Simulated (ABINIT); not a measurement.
KZnF3 (Pm-3m), treated twice.

```xyz
5
Lattice="4.0500 0.0000 0.0000 0.0000 4.0500 0.0000 0.0000 0.0000 4.0500" Properties=species:S:1:pos:R:3 pbc="T T T"
K     0.0000    0.0000    0.0000
Zn    2.0250    2.0250    2.0250
F     2.0250    2.0250    0.0000
F     0.0000    2.0250    2.0250
F     2.0250    0.0000    2.0250
```

The cell and positions come from the Crystallography Open Database and are kept as given unless a step says otherwise.

The first (ABINIT, G0W0 on LDA, norm-conserving files, 2×2×2 mesh, 52 bands, screening to 87.1 eV, Godby-Needs plasmon pole) moved the gap on the mesh from 3.74 eV to 8.35 eV.

What gap does the second give (ABINIT, QSGW on LDA, norm-conserving files, 2×2×2 mesh, 52 bands, screening to 87.1 eV, Godby-Needs plasmon pole, carried to self-consistency)?

10.00 eV, that is +1.65 eV from the first. Updating levels and orbitals weakens the screening, and without vertex terms the gap overshoots.

The 2×2×2 mesh is coarse for this cell, which bears on the long-range parts of exchange and screening.

This is the ideal cubic cell; many perovskites, halides above all, are cubic only on average, and local tilts or off-centring can widen the gap.

Measured cost of this study's runs, whether or not they are used above (ABINIT, LDA, KZnF3, 5 atoms, cutoff 36 Ha), all on 4 MPI ranks of Arm Neoverse V2, shared host:

| run | k-mesh | bands | screening cutoff | frequencies | runs | wall time |
| --- | --- | --- | --- | --- | --- | --- |
| SCF | 6×6×6 | – | – | – | 1 | 35 s |
| states at fixed density | 2×2×2 | 56 | – | – | 1 | 10 s |
| screening | 2×2×2 | 52 | 3.2 Ha | plasmon pole | 1 | 5.2 s |
| G0W0 self-energy | 2×2×2 | 52 | 3.2 Ha | plasmon pole | 1 | 3.6 s |
| QSGW self-energy, one cycle | 2×2×2 | 52 | 3.2 Ha | plasmon pole | 9 | 11 s each |
| screening, one cycle | 2×2×2 | 52 | 3.2 Ha | plasmon pole | 15 | 3.3 to 4.7 s each |

Each time is that of one step. Some steps read the files of earlier runs, which need not all be listed here.

[Paths, hosts, dates, memory and timing lines, banners, echoed tables and standing remarks are left out of the program output.]

[Logs are printed without paths, hosts, clocks, repeated set-up lines and the standing remarks that a program may print on its own settings, such as how far it seeks lower states.]

[Runs of the session that timed out or met a known fault of the program may be left out.]

[Hosts, paths, dates, database ids (printed as entryN), source tags and the programs' standing remarks are cut or masked in the printed files.]

[G0W0 gaps are taken among the corrected bands and points alone; a level outside them can change the order at an edge.]

[Where the unnamed code stands beside ABINIT at settings called matched, ABINIT's density can come from a denser mesh and the files from another edition; pairs whose starting gaps differed by over 0.03 eV were left out, so agreement reads better than it is.]
